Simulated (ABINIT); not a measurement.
Entries from a set of simulations; values are calculated unless marked as measured.

## Pt (Fm-3m): electron-phonon coupling

Symmetry: Fm-3m, No. 225, cubic system. Conventional cell: a = 3.918 Å, b = 3.918 Å, c = 3.918 Å, α = 90.00°, β = 90.00°, γ = 90.00°. Pt has 12 Pt at 2.77 Å nearest.

```
Pt
1.0
     0.00000    1.95891    1.95891
     1.95891    0.00000    1.95891
     1.95891    1.95891    0.00000
Pt
1
Direct
  0.00000 0.00000 0.00000
```

```
method                                                             : DFT PBEsol, scalar-relativistic, plane waves, PseudoDojo norm-conserving pseudopotentials
program                                                            : ABINIT 10.8.3
settings of one run                                                : cutoff 38 Ha, 12×12×12 k-mesh, nonlocal form Legendre, Gaussian occupations, smearing width 0.01 Ha, tolvrs 1.00e-10, 4×4×4 q-mesh
notes                                                              : The program’s warnings: ASR/=0 not allowed with q/=0 => ASR reset to 0 locally 
. The base run prints -0.81 GPa, mostly the error of a finite basis; the relaxation, with a smoothed and higher cutoff, had brought the cell to rest. These are harmonic frequencies at zero temperature: anharmonic shifts and linewidths and thermal expansion are left out. Spin-orbit coupling is left out, which can matter for the heavy elements here. In a metal the frequencies hang on the k mesh and the smearing, most of all near Kohn anomalies.
space group after relaxation                                       : Fm-3m
volume per atom                                                    : 15.0 Å³
q mesh                                                             : 4×4×4
lowest mode on the q mesh (acoustic ones at the zone centre apart) : 55.5 cm⁻¹
zero-point energy per atom                                         : 22.6 meV
heat capacity at 300 K                                             : 24.2 J/(mol atoms K)
vibrational entropy at 300 K                                       : 40.5 J/(mol atoms K)
electron-phonon coupling constant                                  : 0.490
logarithmic mean frequency weighted by the coupling                : 151.9 K
density of states at the Fermi level                               : 2.16 states/eV/cell
imaginary modes on the q mesh                                      : none
```

These meshes don't fix the electron-phonon coupling of Pt (Fm-3m): λ on the q mesh runs from 0.27 to 0.49 with the way of summing, weak coupling throughout. Pt (Fm-3m) is dynamically stable on the 4×4×4 mesh; its spectrum reaches 197 cm⁻¹.

Measured cost of this study's runs, whether or not they are used above (ABINIT, PBEsol, Pt, 1 atom), on shared hosts:

| run | k-mesh | cutoff | q-mesh | hardware | runs | wall time |
| --- | --- | --- | --- | --- | --- | --- |
| single point | 8×8×8 | 38 Ha | – | 8 MPI ranks of Arm Neoverse V1 | 1 | 3.5 s |
| relax cell and atoms | 12×12×12 | 47 Ha | – | 8 MPI ranks of Arm Neoverse V1 | 1 | 25 s |
| single point | 12×12×12 | 38 Ha | – | 8 MPI ranks of Arm Neoverse V1 | 1 | 7.8 s |
| zone-centre linear response | 12×12×12 | 38 Ha | – | 8 MPI ranks of Arm Neoverse V1 | 1 | 22 s |
| phonons by linear response | 12×12×12 | 38 Ha | 4×4×4 | 8 MPI ranks of Arm Neoverse V1 | 1 | 29 min |
| phonon dispersion | 12×12×12 | 38 Ha | 4×4×4 | 1 thread of Arm Neoverse V1 | 1 | 0.52 s |
| phonon density of states | 12×12×12 | 38 Ha | 4×4×4 | 1 thread of Arm Neoverse V1 | 1 | 0.67 s |
| non-self-consistent bands | 24×24×24 | 38 Ha | – | 8 MPI ranks of Arm Neoverse V1 | 1 | 24 s |
| electron-phonon coupling | 24×24×24 | 38 Ha | 4×4×4 | 8 MPI ranks of Arm Neoverse V1 | 3 | 93 s to 2.6 min each |

Each time is that of one step. Some steps read the files of earlier runs, which need not all be listed here.

[Host names and launcher messages were left out of these logs when they were recorded.]

[Logs are printed without paths, hosts, clocks, repeated set-up lines and the standing remarks that a program may print on its own settings, such as how far it seeks lower states.]

[Hosts, paths, dates, database ids (printed as entryN), source tags and the programs' standing remarks are cut or masked in the printed files.]
